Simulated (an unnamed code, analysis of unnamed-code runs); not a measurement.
# Migration in Ge3N4 (P6_3/m): H turning about N, charge +1, part 2 of 2

Wanted: path and barrier of a jump of H in Ge3N4 (P6_3/m) at charge +1. The case: H turning about N, in a cell of 56 host atoms with 1 H put in.

unnamed code; plane-wave PAW DFT, PBEsol; relaxation of all atoms of a defect supercell at fixed charge in a uniform background.

So far: The starting structure; Relaxation of the start point, charge +1.

### Step 3. Relaxation of the end point, charge +1

The end point is relaxed in the same cell and settings, so that the two energies compare. Atoms more than 3.2 Å from the middle of the hop start where the first relaxation left them, the nearer ones on or close to their ideal places, with small random displacements.

qp1.end/input.yaml reads:

```yaml
crystal:
  lattice:
    - [8.05628999, -3.0e-08, 0.0]
    - [-4.02814497, 6.97695181, 0.0]
    - [0.0, 0.0, 12.33873077]
  atoms:
    - { symbol: Ge, position: [0.83080772, 0.23764978, 0.18719502] }
    - { symbol: Ge, position: [0.59301282, 0.83022099, 0.06269314] }
    - { symbol: Ge, position: [0.23685511, 0.4057679, 0.06272942] }
    - { symbol: Ge, position: [0.76321191, 0.59353258, 0.1871841] }
    - { symbol: Ge, position: [0.40743541, 0.16980946, 0.18721368] }
    - { symbol: Ge, position: [0.16889077, 0.76202292, 0.06273267] }
    - { symbol: "N", position: [0.66734469, 0.33405696, 0.18796654] }
    - { symbol: "N", position: [0.33272667, 0.6656219, 0.06068239] }
    - { symbol: "N", position: [0.66519603, 0.97367319, 0.18744153] }
    - { symbol: "N", position: [0.69732813, 0.67169075, 0.06258502] }
    - { symbol: "N", position: [0.97460953, 0.30321168, 0.06255142] }
    - { symbol: "N", position: [0.0255947, 0.69211476, 0.18752429] }
    - { symbol: "N", position: [0.33070774, 0.02581336, 0.06261372] }
    - { symbol: "N", position: [0.3072622, 0.33265031, 0.18753706] }
    - { symbol: Ge, position: [0.83143282, 0.23939834, 0.43649696] }
    - { symbol: Ge, position: [0.59297353, 0.82999897, 0.31167934] }
    - { symbol: Ge, position: [0.23664828, 0.40584163, 0.31179564] }
    - { symbol: Ge, position: [0.76125009, 0.59248091, 0.43646185] }
    - { symbol: Ge, position: [0.40840566, 0.16890615, 0.43649463] }
    - { symbol: Ge, position: [0.16917978, 0.76222276, 0.31180706] }
    - { symbol: "N", position: [0.6672384, 0.33403358, 0.43827757] }
    - { symbol: "N", position: [0.33333333, 0.66666667, 0.3125] }
    - { symbol: "N", position: [0.66562265, 0.97485298, 0.43650946] }
    - { symbol: "N", position: [0.69733384, 0.67172083, 0.31217997] }
    - { symbol: "N", position: [0.97461676, 0.30327487, 0.31229903] }
    - { symbol: "N", position: [0.02575308, 0.69537655, 0.4375] }
    - { symbol: "N", position: [0.33077634, 0.0257822, 0.31219397] }
    - { symbol: "N", position: [0.307659, 0.33186068, 0.43673138] }
    - { symbol: Ge, position: [0.83160301, 0.23930861, 0.68802769] }
    - { symbol: Ge, position: [0.59340793, 0.83060314, 0.5625] }
    - { symbol: Ge, position: [0.23719522, 0.40659207, 0.5625] }
    - { symbol: Ge, position: [0.76086309, 0.59270238, 0.68802711] }
    - { symbol: Ge, position: [0.40814172, 0.16823317, 0.68806909] }
    - { symbol: Ge, position: [0.16939686, 0.76280478, 0.5625] }
    - { symbol: "N", position: [0.66717368, 0.33396162, 0.68681404] }
    - { symbol: "N", position: [0.33333333, 0.66666667, 0.5625] }
    - { symbol: "N", position: [0.66744849, 0.97482007, 0.68763864] }
    - { symbol: "N", position: [0.69770477, 0.6714848, 0.56205051] }
    - { symbol: "N", position: [0.97424692, 0.30462345, 0.5625] }
    - { symbol: "N", position: [0.02575308, 0.69537655, 0.6875] }
    - { symbol: "N", position: [0.33037653, 0.02575308, 0.5625] }
    - { symbol: "N", position: [0.30459603, 0.32829731, 0.68770482] }
    - { symbol: Ge, position: [0.83126235, 0.23855082, 0.9379663] }
    - { symbol: Ge, position: [0.59593502, 0.83249255, 0.81360961] }
    - { symbol: Ge, position: [0.23568351, 0.4020848, 0.81361921] }
    - { symbol: Ge, position: [0.76205336, 0.59307572, 0.93797781] }
    - { symbol: Ge, position: [0.40777001, 0.16909983, 0.93801233] }
    - { symbol: Ge, position: [0.16626603, 0.7627744, 0.81363528] }
    - { symbol: "N", position: [0.6672475, 0.3340082, 0.93677693] }
    - { symbol: "N", position: [0.33333333, 0.66666667, 0.8125] }
    - { symbol: "N", position: [0.66598399, 0.97436634, 0.93787167] }
    - { symbol: "N", position: [0.69562165, 0.67052893, 0.81275562] }
    - { symbol: "N", position: [0.97463134, 0.30432628, 0.81260541] }
    - { symbol: "N", position: [0.02467484, 0.69220456, 0.93787543] }
    - { symbol: "N", position: [0.33175119, 0.02527269, 0.81282413] }
    - { symbol: "N", position: [0.30690643, 0.33149252, 0.93785336] }
    - { symbol: H, position: [0.205925, 0.538211, 0.5625] }
total_charge: 1
basis:
  ecutwfc: 420
  xc_grid: 2
hamiltonian:
  xc: pbesol
kpoints:
  mp_grid: { grid: [1, 1, 1], shift: [0.25, 0.25, 0.25] }
scf:
  occupations: { method: fixed }
  max_iter: 100
output:
  forces: true
relax:
  f_tol: 0.02
  max_steps: 70
  random_displacement: { amplitude: 0.01, seed: 2387 }
```

Launch:

```console
dft run input.yaml --threads 4 --pin off --max-ram 14131MiB --backend cpu --events-out ev --progress --plain --runs-dir out
```

Numbers of over 12 decimals in the logs are rounded to 6 here.

What it wrote:

```text
[...]
Crystal: 57 atoms, lattice volume = 693.540 Å³
Basis set: ecut = 420 eV, 13655 PW (Γ), exchange–correlation on 108×108×180 points (8 copies of the dense FFT grid, shifted against one another)
Bands: 305, of which v1, the nominal top of the filled ones, is band 248 counted from 1 (247 counted from 0)
Symmetry: 1 space group operations
k-points: 1
[...]
SCF iter   1: F=—  HF=-114224.358820 eV  |F-HF|=—  |Δ(HF+E_count)|=         —  Δρ=1.33e-2  dr2=1.52e0  ethr=1.77e-3  ⟨swp⟩=5.0  Hψ=925  notcnv=0  defer=55
[...]
SCF iter   7: F=-114223.874315 eV  HF=-114223.874306 eV  |F-HF|=8.19e-6  |Δ(HF+E_count)|=   1.97e-5  Δρ=2.70e-5  dr2=7.94e-6  ethr=2.02e-9  ⟨swp⟩=4.0  Hψ=933  notcnv=0
SCF 1 converged in 7 iterations: F = -114223.874315 eV  dr2 = 7.94e-6
[...]
max |Σ_I F_I| component: 3.50e-5 eV/Å
--- Relaxed structure (18 steps of the walk, 18 accepted, 0 SCFs on fresh bases) ---
  F+E_penalty+E_count = -114230.10663703 eV   max|allowed force component| = 4.836e-3 eV/Å
  atoms:
    - { symbol: Ge, position: [0.828567, 0.235496, 0.185249] }
    - { symbol: Ge, position: [0.590776, 0.828075, 0.060742] }
    [... 23 atoms left out ...]
    - { symbol: N, position: [0.022058, 0.689233, 0.434734] }
    [... 3 atoms left out ...]
    - { symbol: Ge, position: [0.602945, 0.835779, 0.559447] }
    - { symbol: Ge, position: [0.229603, 0.390613, 0.559624] }
    [... 2 atoms left out ...]
    - { symbol: Ge, position: [0.158602, 0.764597, 0.559603] }
    [... 1 atom left out ...]
    - { symbol: N, position: [0.330233, 0.663129, 0.576468] }
    [... 2 atoms left out ...]
    - { symbol: N, position: [0.971246, 0.300321, 0.560335] }
    - { symbol: N, position: [0.021582, 0.692066, 0.685746] }
    - { symbol: N, position: [0.328690, 0.024260, 0.560111] }
    [... 8 atoms left out ...]
    - { symbol: N, position: [0.330079, 0.663053, 0.800074] }
    [... 6 atoms left out ...]
    - { symbol: H, position: [0.330407, 0.663221, 0.664720] }
[key lines of the parts left out:]
SCF converged after 3 iterations
Free energy (F): -114230.106637 eV
Fermi energy:    8.626698 eV
```

It took 81 s on 4 threads of Intel Xeon Platinum 8375C at 2.90GHz (Ice Lake), shared host; peak memory 1.4 GiB; 4.9 min of CPU time.

Step by step:

| step | energy less that of the first step (eV) | largest force component (eV/Å) |
| --- | --- | --- |
| 1 | 0.0000 | 13.7125 |
| 2 | -2.3756 | 6.0103 |
| 3 | -3.4695 | 1.7505 |
| 4 | -3.7157 | 0.4014 |
| 5 | -3.8647 | 0.6350 |
| 6 | -4.0345 | 1.1596 |
| 7 | -4.3224 | 1.6741 |
| 8 | -4.6806 | 1.7882 |
| 9 | -5.0854 | 1.5773 |
| 10 | -5.4895 | 1.0971 |
| 11 | -5.8143 | 0.9654 |
| 12 | -6.0807 | 0.6245 |
| 13 | -6.2192 | 0.1973 |
| 14 | -6.2284 | 0.1551 |
| 15 | -6.2318 | 0.0758 |
| 16 | -6.2323 | 0.0523 |
| 17 | -6.2323 | 0.0049 |
| 18 | -6.2323 | 0.0048 |

The atoms that moved most (Å, from the sites as typed, ahead of the random displacement):

| atom | dx | dy | dz | length |
| --- | --- | --- | --- | --- |
| H57 | 0.500 | 0.873 | 1.261 | 1.613 |
| N36 | -0.010 | -0.024 | 0.172 | 0.174 |
| N50 | -0.011 | -0.024 | -0.154 | 0.156 |
| Ge31 | 0.004 | -0.110 | -0.036 | 0.116 |
| Ge34 | -0.093 | 0.014 | -0.036 | 0.101 |
| N22 | -0.009 | -0.021 | 0.084 | 0.088 |
| Ge30 | 0.057 | 0.037 | -0.038 | 0.078 |
| N26 | -0.004 | -0.042 | -0.035 | 0.055 |

Neighbours of H57 at the end:

| atom | distance (Å) |
| --- | --- |
| N36 | 1.089 |
| N50 | 1.670 |
| Ge31 | 2.320 |
| Ge30 | 2.321 |
| Ge34 | 2.323 |
| Ge45 | 2.596 |
| Ge44 | 2.597 |
| Ge48 | 2.599 |
| N37 | 2.614 |
| N42 | 2.623 |
| N40 | 2.625 |

Read from the output:

```yaml
free_energy: -114230.1066 eV
r_m_s_move_of_the_farther_half_of_the_atoms: 0.01559 Å
largest_move_from_the_ideal_geometry_of_this_structure_a_common_shift_of_the_far_atoms_taken_out: 1.642 Å
```

The relaxation gained 6.232 eV and ended with a largest force component of 0.0048 eV/Å. The end lies within 1 meV of the start.

### Step 4. No path, charge +1

Analysis of the runs above: comparison of two relaxed ends, PBEsol.

It gives:

- outcome: both ends relax to one structure
- largest difference: 6.57e-4 Å
- energy difference: 3.85e-6 eV

### Step 5. Summary of results

* outcome: both ends relax to one structure

**Reading.** Start and end relaxed into one structure, so no band was run. The largest move in the relaxations was 1.6 Å. This doesn't show that a second stable place is lacking: the end was set up from the relaxed start, and an atom can slide across on the way. What this leaves open: one k-point off the zone centre stands for the whole zone; periodic copies of the defect are only 8.1 Å apart.

[Logs are printed without paths, hosts, clocks, repeated set-up lines and the standing remarks that a program may print on its own settings, such as how far it seeks lower states.]

[Hosts, paths, dates, database ids (printed as entryN), source tags and the programs' standing remarks are cut or masked in the printed files.]
